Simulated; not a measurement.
# Al_i (4-fold void) in AlN (F-43m), charge 0, part 3 of 3

One charge state (0) of a self-interstitial in AlN (F-43m), run in a cell of 54 host atoms with 1 Al put in.

Plane-wave PAW DFT, PBE; relaxation and single points of a defect supercell.

So far: The starting structure; Geometry, PBE; Single point on the relaxed structure.

## 4. A variation

Level of this step: plane-wave DFT, r2SCAN; single point of a neutral defect supercell on the structure relaxed with PBE, settings changed; PAW set soft_1.

The same structure is run with another model, to see what that does to the forces and levels; the change is named below.

File q0_M1.try0/input.yaml:

```yaml
crystal:
  lattice:
    - [0.0, 6.60374937, 6.60374937]
    - [6.60374937, 0.0, 6.60374937]
    - [6.60374937, 6.60374937, 0.0]
  atoms:
    - { symbol: Al, position: [0.00161354, -0.00237337, 0.00418959] }
    - { symbol: "N", position: [0.09815497, 0.06006252, 0.10039067] }
    - { symbol: Al, position: [-0.01599226, 0.0062836, 0.35109856] }
    - { symbol: "N", position: [0.07654786, 0.09087133, 0.42226119] }
    - { symbol: Al, position: [-0.00817124, 0.00833798, 0.674168] }
    - { symbol: "N", position: [0.08175544, 0.08891642, 0.75489745] }
    - { symbol: Al, position: [0.01499354, 0.34588002, -0.01447883] }
    - { symbol: "N", position: [0.07241997, 0.43241556, 0.08894468] }
    - { symbol: Al, position: [-0.00493006, 0.34280026, 0.33343668] }
    - { symbol: "N", position: [0.08665277, 0.41804528, 0.41493177] }
    - { symbol: Al, position: [-0.00262483, 0.34005744, 0.66428689] }
    - { symbol: "N", position: [0.0758773, 0.43691892, 0.73299897] }
    - { symbol: Al, position: [-0.00589762, 0.67595006, 0.00218367] }
    - { symbol: "N", position: [0.0852281, 0.75094948, 0.08450967] }
    - { symbol: Al, position: [0.00255714, 0.66640587, 0.3326105] }
    - { symbol: "N", position: [0.09829772, 0.75502979, 0.40716019] }
    - { symbol: Al, position: [-0.00477192, 0.6786989, 0.66462671] }
    - { symbol: "N", position: [0.07783022, 0.75955443, 0.75130371] }
    - { symbol: Al, position: [0.30529239, 0.11745081, -0.06174788] }
    - { symbol: "N", position: [0.40714792, 0.05913813, 0.10069636] }
    - { symbol: Al, position: [0.3251278, 0.00544496, 0.35079914] }
    - { symbol: "N", position: [0.41954824, 0.07751391, 0.42020936] }
    - { symbol: Al, position: [0.33217999, -0.00190351, 0.66990123] }
    - { symbol: "N", position: [0.42492857, 0.0839166, 0.73228557] }
    - { symbol: Al, position: [0.31974617, 0.34576431, -0.01432888] }
    - { symbol: "N", position: [0.41828388, 0.40420442, 0.07967578] }
    - { symbol: Al, position: [0.3361131, 0.32506023, 0.33018204] }
    - { symbol: "N", position: [0.42864437, 0.38046127, 0.42852712] }
    - { symbol: Al, position: [0.32620472, 0.34147627, 0.67226586] }
    - { symbol: "N", position: [0.42047568, 0.43656219, 0.73329653] }
    - { symbol: Al, position: [0.33542854, 0.65545195, 0.00458278] }
    - { symbol: "N", position: [0.4251596, 0.70030557, 0.1157165] }
    - { symbol: Al, position: [0.34394149, 0.610058, 0.36990805] }
    - { symbol: "N", position: [0.40660534, 0.75421533, 0.40819817] }
    - { symbol: Al, position: [0.3280574, 0.67834352, 0.66498249] }
    - { symbol: "N", position: [0.41546412, 0.7508161, 0.75388099] }
    - { symbol: Al, position: [0.66238556, -0.00255957, 0.00434649] }
    - { symbol: "N", position: [0.75085763, 0.07837057, 0.08576893] }
    - { symbol: Al, position: [0.66791366, -0.00445132, 0.33460432] }
    - { symbol: "N", position: [0.74841551, 0.07769665, 0.42029447] }
    - { symbol: Al, position: [0.66588468, -0.00186767, 0.66996412] }
    - { symbol: "N", position: [0.74056364, 0.08879826, 0.75499752] }
    - { symbol: Al, position: [0.66996508, 0.32818044, -0.00200581] }
    - { symbol: "N", position: [0.76397954, 0.40431672, 0.0795777] }
    - { symbol: Al, position: [0.67485882, 0.32514601, 0.33009446] }
    - { symbol: "N", position: [0.74676106, 0.41785521, 0.41500856] }
    - { symbol: Al, position: [0.66452711, 0.33990477, 0.66441617] }
    - { symbol: "N", position: [0.74997001, 0.41712404, 0.74918132] }
    - { symbol: Al, position: [0.67083479, 0.65560957, 0.00451836] }
    - { symbol: "N", position: [0.74571218, 0.75079905, 0.08463219] }
    - { symbol: Al, position: [0.66505168, 0.66625945, 0.33279281] }
    - { symbol: "N", position: [0.75078128, 0.7464315, 0.41871214] }
    - { symbol: Al, position: [0.66567081, 0.66520472, 0.66992505] }
    - { symbol: "N", position: [0.7463829, 0.75089068, 0.75371326] }
    - { symbol: Al, position: [0.29325652, 0.88713749, 0.18968618] }
  host:
    repeats: [3, 3, 3]
    atoms:
      - { symbol: Al, position: [0.0, 0.0, 0.0] }
      - { symbol: "N", position: [0.25, 0.25, 0.25] }
basis:
  ecutwfc: 420
  xc_grid: 2
hamiltonian:
  xc: r2scan
  pseudopotentials: { kind: paw, paw: { folder: soft_1 } }
kpoints:
  mp_grid: { grid: [1, 1, 1] }
magnetization:
  spin_polarized: true
  initial_magnetization: 1
  spin_locking: { lock_magnetization: hard }
scf:
  occupations: { method: fermi_dirac, width: 0.01 }
  mixing: { algorithm: broyden, beta: 0.9, ndim: 4 }
  max_iter: 60
output:
  forces: true
  eigenvalues: true
  charged_corrections:
    epsilon: 4.64
    static_epsilon: 8.51
    defect_position: [0.25, 0.916667, 0.25]
```

On the command line:

```bash
> dft run input.yaml --threads 4 --pin off --max-ram 7536MiB --backend cpu --events-out ev --progress --plain --runs-dir out
```

Numbers of over 12 decimals in the logs are rounded to 6 here.

Output:

```text
[...]
Warning: basis.ecutwfc = 420 eV is below the records' recommended 500 eV, and the density's cutoff is lower with it unless basis.ecutrho_ratio is high enough to keep the records' density cutoff: compare with a run at a higher cutoff
Warning: This run holds its total moment fixed (magnetization.spin_locking.lock_magnetization: hard) and mixes its density by anderson or broyden (scf.mixing.algorithm, typed or taken by auto). [...]
[...]
Crystal: 55 atoms, lattice volume = 575.972 Å³
Basis set: ecut = 420 eV, 11191 PW (Γ), exchange–correlation on 128×128×128 points (8 copies of the dense FFT grid, shifted against one another)
Bands: 165, of which v1, the nominal top of the filled ones, is band 110 counted from 1 (109 counted from 0)
Symmetry: 1 space group operations
[...]
k-points: 1
[...]
Starting moments: Σ|m| = 1 μB on 55 of 55 sites
[...]
SCF iter   1: F=—  HF=-25621.692190 eV  |F-HF|=—  |Δ(HF+E_count)|=         —  Δρ=6.69e-2 (↑6.63e-2 ↓6.69e-2)  dr2=1.29e2  dr2_τ=3.67e0  dr2_m=6.07e-3  M=1.000 μB ∫|m|=1.003 μB  β_m=3.60  ethr=3.10e-3  ⟨swp⟩=6.0  Hψ=1464  notcnv=0  defer=55
[...]
SCF iter  25: F=-25592.375369 eV  HF=-25592.375369 eV  |F-HF|=2.18e-11  |Δ(HF+E_count)|=   2.06e-9  Δρ=8.30e-8 (↑8.30e-8 ↓7.87e-8)  dr2=7.12e-11  dr2_τ=1.94e-12  dr2_m=2.81e-11  M=1.000 μB ∫|m|=1.141 μB  ethr=1.00e-12  ⟨swp⟩=2.0  Hψ=557  notcnv=0
SCF 1 converged in 25 iterations: F = -25592.375369 eV  dr2 = 7.12e-11
[...]
this state was not tested for a lower state beside it, because the mixer in use, unlike msr1, does not test its closes by its own steps (another_mixer; see scf.mixing.algorithm and scf.lower_state_search)
SCF converged after 25 iterations
Magnetization: 1.0000 μB (110.0000 up, 109.0000 down)
Absolute magnetization: 1.1417 μB (∫|ρ↑−ρ↓|, with the PAW one-centre terms)
[...]
Per-site moments (μB) at R_I (Å): [(0.00368792, 0.775941), (0.011177, 0.784655), (0.00236425, 0.743088), [... 52 left out ...]
Free energy (F): -25592.375369 eV
[...]
Internal energy: -25592.375369 eV  (E = F + TS)
E sigma→0 (E₀):  -25592.375369 eV
Fermi energy:    11.164132 (↑ 11.263687, ↓ 10.499963) eV
[...]
--- Forces (eV/Å), atoms counted from 1 ---
  atom   1  Al     0.00521280     0.02543255     0.05548417
  atom   2  N     -0.07406740    -0.03666548    -0.05162739
  atom   3  Al    -0.15619343     0.06980699     0.16423652
  atom   4  N      0.09481156     0.02950768    -0.03238841
  [... 11 atoms left out ...]
  atom  16  N      0.00179699     0.02181657    -0.10717492
  [... 3 atoms left out ...]
  atom  20  N     -0.07045406     0.04927271     0.04397644
  atom  21  Al    -0.15605715    -0.16614266    -0.06966164
  [... 10 atoms left out ...]
  atom  32  N      0.12271140    -0.02708657     0.02432866
  atom  33  Al    -0.01910830    -0.09256883     0.08575797
  atom  34  N      0.00130092     0.10584786    -0.02422426
  [... 20 atoms left out ...]
  atom  55  Al     0.03238478    -0.00260245     0.00747704
  max |Σ_I F_I| component: 7.86e-3 eV/Å
--- Band table (eV) ---
[...]
```

Run time: 30 s. Hardware: 4 threads of Arm Neoverse V1, shared host; peak memory 0.98 GiB.

The change under test: hamiltonian.xc = "r2scan" (was "pbe"), scf.mixing.algorithm = "broyden", scf.mixing.beta = 0.9 and scf.mixing.ndim = 4. Keys that steer the run, such as step limits, occupations and the start, can differ too, as the input shows.

With another functional, other potentials or another cell content the total energies don't compare. The largest force component is 0.166 eV/Å, against 0.006 at the end of the first run.

From the caveats of place-levels on the PBE run of this state at a 2×2×2 shifted mesh, each cut to its opening words:

- charge 0 (1 μB): its displacements don't fall off away from the defect: farther atoms stand 0.05 Å off the host's places
- charge 0 (1 μB): its moments are held at its close (magnetization.spin_locking), by a field of 0.029 eV a Bohr magneton, and its energy and levels are of the state that this [...]

Forces of up to 0.25 eV/Å remain, so this geometry is not at rest at this level.

## 5. Results

| Property | Result |
| --- | --- |
| charge | 0 |
| total moment | 1.00 μB, locked in the input |
| energy gained in the first finished relaxation of this state as set up | 9.28 eV, from the start as set up |
| largest displacement from the places given at the start | 0.91 Å |
| neighbours of Al55 | N 1.80, N 1.96, N 1.97, Al 2.23, N 2.24, Al 2.25, N 2.27 Å |
| states at the filling edge | highest filled above lowest empty |

**Reading.** At charge 0 the cell relaxes by 9.28 eV from its start (a figure that depends in part on that start) in its first finished relaxation; after the last one (PBE) atoms stand up to 0.91 Å from the places given at the start. place-levels (PBE) holds charge 0 at 1 μB. The energy fell by 9.283 eV from the randomly displaced start; against the sites as typed, Al19 ends farthest off, by 0.91 Å, once the mean shift is taken out. Al55 ends 0.61 Å from where it was put, so the defect's name tells the start alone. Under PBE at a 2×2×2 shifted mesh, the highest filled level lies above the lowest empty one, over k-points or spin channels, under a smearing of 0.01 eV. Under PBE the spin or a carrier reads as spread out; as far as it is, those hyperfine couplings shrink as the cell grows and aren't those of a centre alone. Limits: PBE makes the gap too small and tends to spread out bound carriers; force components of up to 0.37 eV/Å remain in a run at the final settings.

[Logs are printed without paths, hosts, clocks, repeated set-up lines and the standing remarks that a program may print on its own settings, such as how far it seeks lower states.]

[Hosts, paths, dates, database ids (printed as entryN), source tags and the programs' standing remarks are cut or masked in the printed files.]

[A defect's name tells the site on which it was built; relaxed atoms can leave that site.]

[For some hosts the program warned that the k-mesh of the response run may be too coarse for force constants and the static dielectric constant; such warnings are not shown here.]
